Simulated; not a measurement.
# Charge state 0 of Lu_Li in LiCl (Fm-3m), part 2 of 2

One charge state (0) of a substitutional impurity in LiCl (Fm-3m), run in a cell of 32 host atoms with 1 Li taken out and 1 Lu put in.

Plane-wave PAW DFT, LDA; relaxation and single points of a defect supercell.

So far: Set-up; Relaxation, LDA.

## Step 3: Single point on the relaxed structure

Level of this step: plane-wave PAW DFT, LDA; single point of a neutral defect supercell on the structure relaxed with LDA; PAW set soft_1.

The relaxed structure is kept and the sampling changed to a 2×2×2 shifted mesh. This run also reports how far each state near the gap is spread, and the spin density at the nuclei.

The sampling is now a 2×2×2 shifted mesh.

Input file q0_M2.point/input.yaml:

```yaml
crystal:
  checkpoint: "../q0_M2.relax.run"
  host: checkpoint
basis:
  ecutwfc: 420
  xc_grid: 2
hamiltonian:
  xc: lda
  pseudopotentials: { kind: paw, paw: { folder: soft_1 }, xc_functional: pbe }
kpoints:
  mp_grid: { grid: [2, 2, 2], shift: [0.5, 0.5, 0.5] }
magnetization:
  spin_polarized: true
  initial_magnetization: 2
  spin_locking: { lock_magnetization: hard }
scf:
  occupations: { method: fermi_dirac, width: 0.01 }
  max_iter: 100
output:
  forces: true
  eigenvalues: true
  charged_corrections:
    epsilon: 3.15
    static_epsilon: 9.35
    defect_position: [0.25, 0.5, 0.25]
  eigenstates: { localisation: true }
  populations: true
  efg: {}
  band_densities: [{ bands: [v1, v1] }, { bands: [c1, c1] }]
  write_density: true
  write_potential: true
  volumetric_format: npy
checkpoint:
  write: "../q0_M2.point.run"
  compress: false
  write_wavefunctions: false
  write_every: 100000
```

The run is started by

```console
$ dft run input.yaml --threads 4 --pin off --max-ram 15073MiB --backend cpu --events-out ev --progress --plain --runs-dir out
```

Numbers of over 12 decimals in the logs are rounded to 6 here.

The program printed:

```text
[...]
Warning: where an SCF of this run starts from atoms to list the orders of its open shells, Lu (site 6, from 0) starts with 0.05 μB on its 4f shell and 1.05 μB on its 5d shell, in the place of the 2.00 μB that the deck gives it: its open shells can hold no [...]
crystal.checkpoint: the structure is that of <dir>, a `relax` run, at its step 5: its result, under lda at a charge of 0 e; 32 atoms read, 1 with a starting moment; this run starts in the magnetic order that was found there; [...]
Lu: projections on atomic orbitals take those of the free atom [Kr 4d10] 4f14 5s2 5p6 5d1 6s2, of charge +0.00 (hamiltonian.pseudopotentials.projection_atoms); the dataset's partial waves leave at most 4.6e-5 of an orbital's norm unspanned inside its sphere
Lu: output.efg is read without spin–orbit coupling, which moves field gradients at and beside such atoms by some per cent and up to a factor of two; PAW files take it under magnetization.noncollinear and magnetization.spin_orbit
[...]
Crystal: 32 atoms, lattice volume = 489.340 Å³
Basis set: ecut = 420 eV, 9597 PW (Γ), exchange–correlation on 120×120×120 points (8 copies of the dense FFT grid, shifted against one another)
Bands: 124, of which v1, the nominal top of the filled ones, is band 91 counted from 1 (90 counted from 0)
Symmetry: 1 space group operations
[...]
k-points: 4 of 8 (time reversal used)
[...]
Starting moments: Σ|m| = 2 μB on 1 of 32 sites
[...]
SCF iter   1: F=—  HF=-34308.512307 eV  |F-HF|=—  |Δ(HF+E_count)|=         —  Δρ=6.17e-2 (↑6.17e-2 ↓5.11e-2)  dr2=1.66e2  dr2_m=3.61e-1  M=2.000 μB ∫|m|=2.366 μB  β_m=0.30  ethr=3.10e-3  ⟨swp⟩=8.5  Hψ=5192  notcnv=0  defer=146
[...]
spin=Collinear: Kerker preconditioning applied to the charge; magnetization (m = ρ↑ − ρ↓) channel mixes plain (no charge-response kernel on spin).
SCF iter   2: F=—  HF=-34295.149659 eV  |F-HF|=—  |Δ(HF+E_count)|=    1.34e1  Δρ=3.45e-2 (↑3.45e-2 ↓2.96e-2)  dr2=6.34e1  dr2_m=1.41e-1  M=2.000 μB ∫|m|=2.078 μB  β_m=0.47  ethr=3.10e-3  ⟨swp⟩=4.0  Hψ=2546  notcnv=0  defer=213
[...]
SCF iter  17: F=-34278.962035 eV  HF=-34278.962035 eV  |F-HF|=5.56e-9  |Δ(HF+E_count)|=   6.49e-9  Δρ=5.03e-7 (↑5.03e-7 ↓3.31e-7)  dr2=8.35e-9  dr2_m=1.29e-10  M=2.000 μB ∫|m|=2.037 μB  ethr=2.31e-11  ⟨swp⟩=8.0  Hψ=5013  notcnv=0
SCF 1 converged in 17 iterations: F = -34278.962035 eV  dr2 = 8.35e-9
[...]
SCF converged after 17 iterations
[...]
Magnetization: 2.0000 μB (92.0000 up, 90.0000 down)
Absolute magnetization: 2.0531 μB (∫|ρ↑−ρ↓|, with the PAW one-centre terms)
[...]
Per-site moments (μB) at R_I (Å): [(0.00330559, 1.014212), (0.00456357, 0.989021), (0.00300181, 1.009182), [... 29 left out ...]
Free energy (F): -34278.962035 eV
[...]
Internal energy: -34278.957499 eV  (E = F + TS)
E sigma→0 (E₀):  -34278.959767 eV
Entropy (-TS):   -0.004536 eV (-0.142 meV/atom)
Fermi energy:    9.038909 (↑ 9.038909, ↓ 6.234253) eV
[...]
--- Forces (eV/Å), atoms counted from 1 ---
  atom   1  Li     0.00235735    -0.02576198     0.00465259
  atom   2  Li     0.04156562     0.04822226    -0.00625466
  atom   3  Li     0.01530449     0.04838436    -0.00202590
  atom   4  Li     0.00746085     0.00893858     0.00185901
  [... 2 atoms left out ...]
  atom   7  Lu    -0.01531182     0.00912957    -0.00190507
  [... 2 atoms left out ...]
  atom  10  Li    -0.00121200     0.00000550     0.00319261
  [... 7 atoms left out ...]
  atom  18  Cl    -0.01400405    -0.01705402     0.01559035
  atom  19  Cl     0.09678418    -0.02260389    -0.02007522
  [... 2 atoms left out ...]
  atom  22  Cl    -0.03401480     0.09993204    -0.00357036
  [... 1 atom left out ...]
  atom  24  Cl     0.02315210    -0.11475954     0.01440900
  [... 2 atoms left out ...]
  atom  27  Cl    -0.10144584     0.03390026     0.00452442
  atom  28  Cl     0.01328704     0.01229274    -0.01138206
  [... 4 atoms left out ...]
  max |Σ_I F_I| component: 3.65e-6 eV/Å
--- PAW observables at the nuclei: V_zz in 10²¹ V/m², potentials from the cell's mean, atoms counted from 1 ---
  [... 4 lines on atoms farther from the defect left out ...]
  atom   3  Li V_zz =    -0.016841   η = 0.7019   by run symmetry: allowed
            electrostatic potential = -165.942014 V   contact ρ = 91.247542 e/Å³   contact ρ_s (e/Å³): all electrons +0.002461, valence +0.002299
  atom   4  Li V_zz =    +0.044370   η = 0.7043   by run symmetry: allowed
[...]
atom   7  Lu V_zz =    -7.760634   η = 0.2587   by run symmetry: allowed
[...]
atom  10  Li V_zz =    +0.054403   η = 0.9782   by run symmetry: allowed
[...]
atom  18  Cl V_zz =    -1.592372   η = 0.9915   by run symmetry: allowed
[...]
atom  19  Cl V_zz =    +1.934462   η = 0.7431   by run symmetry: allowed
[...]
atom  22  Cl V_zz =    +2.005831   η = 0.7072   by run symmetry: allowed
[...]
atom  24  Cl V_zz =    +2.006938   η = 0.6812   by run symmetry: allowed
[...]
atom  27  Cl V_zz =    +1.937961   η = 0.7981   by run symmetry: allowed
[...]
atom  28  Cl V_zz =    -1.619142   η = 0.9680   by run symmetry: allowed
[...]
--- Band table (eV; the first three rows and the last of 8) ---
[...]
[... further k-points left out ...]
--- Löwdin populations: 32 sites ---
  site symbol       q [e]    m [muB]
     0     Li      2.3285     0.0051
     1     Li      2.3473     0.0171
     2     Li      2.3296     0.0054
     3     Li      2.3214     0.0065
  [... 2 atoms left out ...]
     6     Lu     25.2581     1.4820
  [... 2 atoms left out ...]
     9     Li      2.3200     0.0084
  [... 7 atoms left out ...]
    17     Cl      7.4108     0.0135
    18     Cl      7.4201     0.0195
  [... 2 atoms left out ...]
    21     Cl      7.4173     0.0220
  [... 1 atom left out ...]
    23     Cl      7.4210     0.0206
  [... 2 atoms left out ...]
    26     Cl      7.4160     0.0210
    27     Cl      7.4108     0.0133
  [... 4 atoms left out ...]
  spilling = 0.007608 (of n_electrons = 182.000000)
--- Band densities, each state counted as filled ---
  window                                       electrons  max residual (eV)  cut levels
  bands: [v1, v1]                    1.000000 + 1.000000             2.5e-4           0
  bands: [c1, c1]                    1.000000 + 1.000000             2.8e-4           0
```

Run time: 15 s. Hardware: 4 threads of AMD EPYC 9R45, shared host; peak memory 1.6 GiB.

Under LDA at a 2×2×2 shifted mesh the largest force component on this structure is 0.11 eV/Å, so it isn't at rest in these settings.

From eigenstates.tsv, first k-point; energies on the run's zero. The participation number counts the atoms that a state is spread over, of 32; bands count from 0.

```
spin  band  energy (eV)  occupation  participation  largest share on  share
down    84        2.998        1.00           15.2              Cl17   0.10
down    85        3.026        1.00           13.2              Cl30   0.14
down    86        3.029        1.00           13.9              Cl32   0.13
down    87        3.098        1.00            7.1               Lu7   0.33
down    88        3.119        1.00            4.8               Lu7   0.43
down    89        3.128        1.00            7.8               Lu7   0.31
down    90        9.336        0.00            5.2               Lu7   0.41
down    91        9.447        0.00            6.1               Lu7   0.37
down    92        9.554        0.00            5.5               Lu7   0.40
down    93       10.130        0.00           22.3               Lu7   0.13
down    94       10.360        0.00           26.1              Li10   0.07
  up    87        3.058        1.00            7.9               Lu7   0.31
  up    88        3.073        1.00            5.9               Lu7   0.38
  up    89        3.091        1.00            8.8               Lu7   0.28
  up    90        8.823        1.00            4.9               Lu7   0.42
  up    91        8.984        1.00            4.4               Lu7   0.45
  up    92        9.030        0.70            4.5               Lu7   0.45
  up    93        9.959        0.00           19.3               Lu7   0.15
  up    94       10.218        0.00           24.4              Li10   0.08
  up    95       10.306        0.00           26.8              Cl28   0.06
  up    96       10.515        0.00           28.3               Li2   0.05
  up    97       10.868        0.00           24.8               Lu7   0.08
```

Valence electrons by atom (Löwdin), nearest atoms first, with the excess over far atoms of the same element, which can also hold differences between inequivalent host sites (the log counts sites from 0):

```
atom  distance from the centre (Å)  electrons  excess
 Lu7                          0.02     25.258       -
Cl18                          2.59      7.411  -0.177
Cl19                          2.60      7.420  -0.168
Cl28                          2.60      7.411  -0.177
Cl24                          2.61      7.421  -0.167
Cl27                          2.62      7.416  -0.172
Cl22                          2.63      7.417  -0.170
Li10                          3.32      2.320  -0.020
```

The largest moments in the atoms' spheres: Lu7 0.51, Cl22 0.03, Cl27 0.03, Cl24 0.03, Cl19 0.03, Cl18 0.02 μB.

Contact couplings A = (2/3) μ0 ge μB gN μN ρs / (2S h), for each element's most abundant magnetic isotope:

```
atom  isotope  distance from the centre (Å)  contact spin density (e/Å³)  A (MHz)
 Lu7    175Lu                          0.02                        0.379     14.3
Cl21     35Cl                          4.29                        0.298      9.7
Cl31     35Cl                          4.28                        0.296      9.6
Cl32     35Cl                          5.50                        0.238      7.7
Cl30     35Cl                          5.50                        0.235      7.6
Cl17     35Cl                          5.49                        0.220      7.2
Cl25     35Cl                          5.50                        0.219      7.1
Cl20     35Cl                          5.54                        0.182      5.9
Cl26     35Cl                          5.54                        0.180      5.9
Li10      7Li                          3.32                       0.0356      4.6
```

Spin density in the ac plane at fractional y = 0.500, through the centre, with atoms of Li and Lu and Cl within 0.45 Å of it.

Ten even steps from '_' (-0.01 e/Å³) to '@' (0.17 e/Å³), each cell a mean:
```
____________________________________________....
..______________________________________________
..______________________________________________
________________________________________________
________________________________________________
________________________________________________
________________________________________________
________________________________________________
________________________________________________
______________________....______________________
________________________......__________________
__________________________....__________________
______________..________________________________
__________........______________________________
____......::----..____..________________________
__....::--==++--..::::::....____________________
..::--++**====::==**==--::..____________________
..--++%%@@--====@@%%++--....__________________..
::--++%%**::==++%%**--::..____________________..
..::----..==++====--::....____________________..
......__..====::::....__________________________
________..::::....______________________________
________......__________________________________
____________________________________________....
```
Columns run along a (8.6 Å), rows up along c (8.6 Å). Atoms in or near the plane, at fractional coordinates: Li at (0.00, 0.50), Lu at (0.25, 0.25), Li at (0.51, 0.00), Li at (0.75, 0.75), Cl at (0.99, 0.97), Cl at (0.25, 0.75), Cl at (0.51, 0.53), Cl at (0.75, 0.25).

Electrostatic potential energy in the ac plane at fractional y = 0.500, through the centre, with atoms of Li and Lu and Cl within 0.45 Å of it. With pseudopotentials it is smooth inside the atoms' cores, unlike the true potential.

Values in eV, 13 rows by 16 columns, each cell a mean:
```
-33  -9   8   9   9   8   4 -14 -15   2   8   9   9   8  -9 -34
 -2   8   9   6   0   2   6   5   6   8   9   7   5   5   1  -8
  9   9   4 -23 -33 -20   6   9   9   9   6  -7 -20  -4   6   9
 10   8  -7 -34 -34 -10   8  10   9   8   2 -19 -22   0   8  10
  7   7   3  -7  -2   8   9   6  -1   0   4   2   4   8   9   8
-11   0   7   9   9   9   4 -22 -34 -21   5   9   9   9   7  -2
-26  -1   8   9   9   8  -5 -33 -34 -11   8   9  10   8   2 -22
  0   7   8   6   3   2   2  -5  -1   7   9   9   8   7   4  -4
  9   8   4 -15 -28 -21   1   8   9   9   8  -5 -19 -10   6   8
  9   7 -11 -37 -37 -30   1   9  10   9  -3 -33 -37 -20   6  10
  9   5 -13 -33 -29  -7   7   9   9   8  -4 -25 -21   1   9   9
  0   1   2  -1   2   7   8   6   1   3   6   5   7   9   9   6
-33 -18   5   8   9   9   6 -12 -27  -7   7   9  10   9   3 -23
```
Columns run along a (8.6 Å; values clipped at the 3rd and 97th percentile), rows up along c (8.6 Å). Atoms in or near the plane, at fractional coordinates: Li at (0.00, 0.50), Lu at (0.25, 0.25), Li at (0.51, 0.00), Li at (0.75, 0.75), Cl at (0.99, 0.97), Cl at (0.25, 0.75), Cl at (0.51, 0.53), Cl at (0.75, 0.25).

Valence density in the ac plane at fractional y = 0.500, through the centre, with atoms of Li and Lu and Cl within 0.45 Å of it. It is the smooth field of the valence electrons, not physical close to the nuclei.

Ten steps, logarithmic in the rise over the least value, from '_' (0 e/Å³) to '@' (37 e/Å³), each cell a mean:
```
::--::..____________..==++::______________::----
--::..________________....________________::----
::..________......________________________..::::
..______..::::::::..________________________....
______..::--------..______________..--::________
______..----::--::..____________..++**==________
______::--------::______________..==++::________
______..------::..________________....__________
______..::::....______..::::....________________
____________________..::----::..________________
==::______________..::--------..______________::
**--______________..----::--::..____________..++
++::______________..--------..______________::++
..________________..::::::..__________________::
____________..............__________......______
________..--====--..____________..::::::::..____
______..--**%%##==..__________..::------::..____
______::++%%@@%%==..__________..----::--::..____
______::**%%@@**--..__________::--------::______
______::==**++--..____________..------::..______
__......::::::..______________....::....________
::::....______________________________________..
----::..______________..----________________..::
----::..______________==**==______________..::--
```
Columns run along a (8.6 Å), rows up along c (8.6 Å). Atoms in or near the plane, at fractional coordinates: Li at (0.00, 0.50), Lu at (0.25, 0.25), Li at (0.51, 0.00), Li at (0.75, 0.75), Cl at (0.99, 0.97), Cl at (0.25, 0.75), Cl at (0.51, 0.53), Cl at (0.75, 0.25).

## Step 4: A series in k-mesh

Input file q0_M2.s0/input.yaml:

```yaml
crystal:
  checkpoint: "../q0_M2.relax.run"
  host: checkpoint
basis:
  ecutwfc: 420
  xc_grid: 2
hamiltonian:
  xc: lda
  pseudopotentials: { kind: paw, paw: { folder: soft_1 }, xc_functional: pbe }
kpoints:
  mp_grid: { grid: [1, 1, 1] }
magnetization:
  spin_polarized: true
  initial_magnetization: 2
  spin_locking: { lock_magnetization: hard }
scf:
  occupations: { method: fermi_dirac, width: 0.01 }
  max_iter: 100
output:
  forces: true
  eigenvalues: true
  charged_corrections:
    epsilon: 3.15
    static_epsilon: 9.35
    defect_position: [0.25, 0.5, 0.25]
checkpoint:
  write: "../q0_M2.s0.run"
  compress: false
  write_wavefunctions: false
  write_every: 100000
```

Single points on the same structure, on AMD EPYC 9R45, shared host:

```
            setting  threads  energy less the last (eV)  largest force (eV/Å)  SCF cycles   time  peak memory (GiB)
        1x1x1 Gamma        4                    -0.0341                 0.023          13  2.2 s               0.75
1x1x1 quarter point        4                     0.0152                 0.117          13  3.8 s               0.99
  1x1x1 zone corner        4                     0.5175                 0.274          23  3.1 s               0.91
        2x2x2 Gamma        4                    -0.0157                 0.165          15   10 s                1.9
        3x3x3 Gamma        4                     0.0000                 0.128          18   41 s                2.2
```

From the caveats of place-levels on the LDA run of this state at a 2×2×2 shifted mesh, each cut to its opening words:

- charge 0 (2 μB): its displacements don't fall off away from the defect: farther atoms stand 0.042 Å off the host's places
- charge 0 (2 μB): it set out from the moments of a save, which an earlier run chose

## Step 5: Outcome

```yaml
charge: 0
total_moment: 2.00 μB, locked in the input
energy_gained_in_the_first_finished_relaxation_of_this_state_as_set_up: 0.69 eV, from the randomly displaced start
largest_displacement_from_the_ideal_sites: 0.23 Å
neighbours_of_lu7: Cl 2.60, Cl 2.60, Cl 2.61, Cl 2.61, Cl 2.62, Cl 2.62 Å
move_of_lu7_off_its_site: 0.02 Å
states_at_the_filling_edge: filled in part
```

At charge 0 the cell relaxes by 0.69 eV from its start (a figure that depends in part on that start) in its first finished relaxation; after the last one (LDA) atoms stand up to 0.23 Å from the ideal sites. place-levels (LDA) holds charge 0 at 2 μB (lowest) and 0 μB (0.24 eV over the lowest), and puts (+1/0) at 5.52 eV above the valence top, with a gap of 6.48 eV. The energy fell by 0.694 eV from the randomly displaced start; against the sites as typed, Cl22 ends farthest off, by 0.23 Å, once the mean shift is taken out. Under LDA at a 2×2×2 shifted mesh, some levels at the filling edge are filled in part, under a smearing of 0.01 eV. Limits: the images are only 8.6 Å apart; LDA makes the gap too small and tends to spread out bound carriers; spin–orbit coupling, which can matter with heavy atoms, is left out; force components of up to 0.11 eV/Å remain in a run at the final settings.

[Logs are printed without paths, hosts, clocks, repeated set-up lines and the standing remarks that a program may print on its own settings, such as how far it seeks lower states.]

[Hosts, paths, dates, database ids (printed as entryN), source tags and the programs' standing remarks are cut or masked in the printed files.]

[A defect's name tells the site on which it was built; relaxed atoms can leave that site.]

[For some hosts the program warned that the k-mesh of the response run may be too coarse for force constants and the static dielectric constant; such warnings are not shown here.]
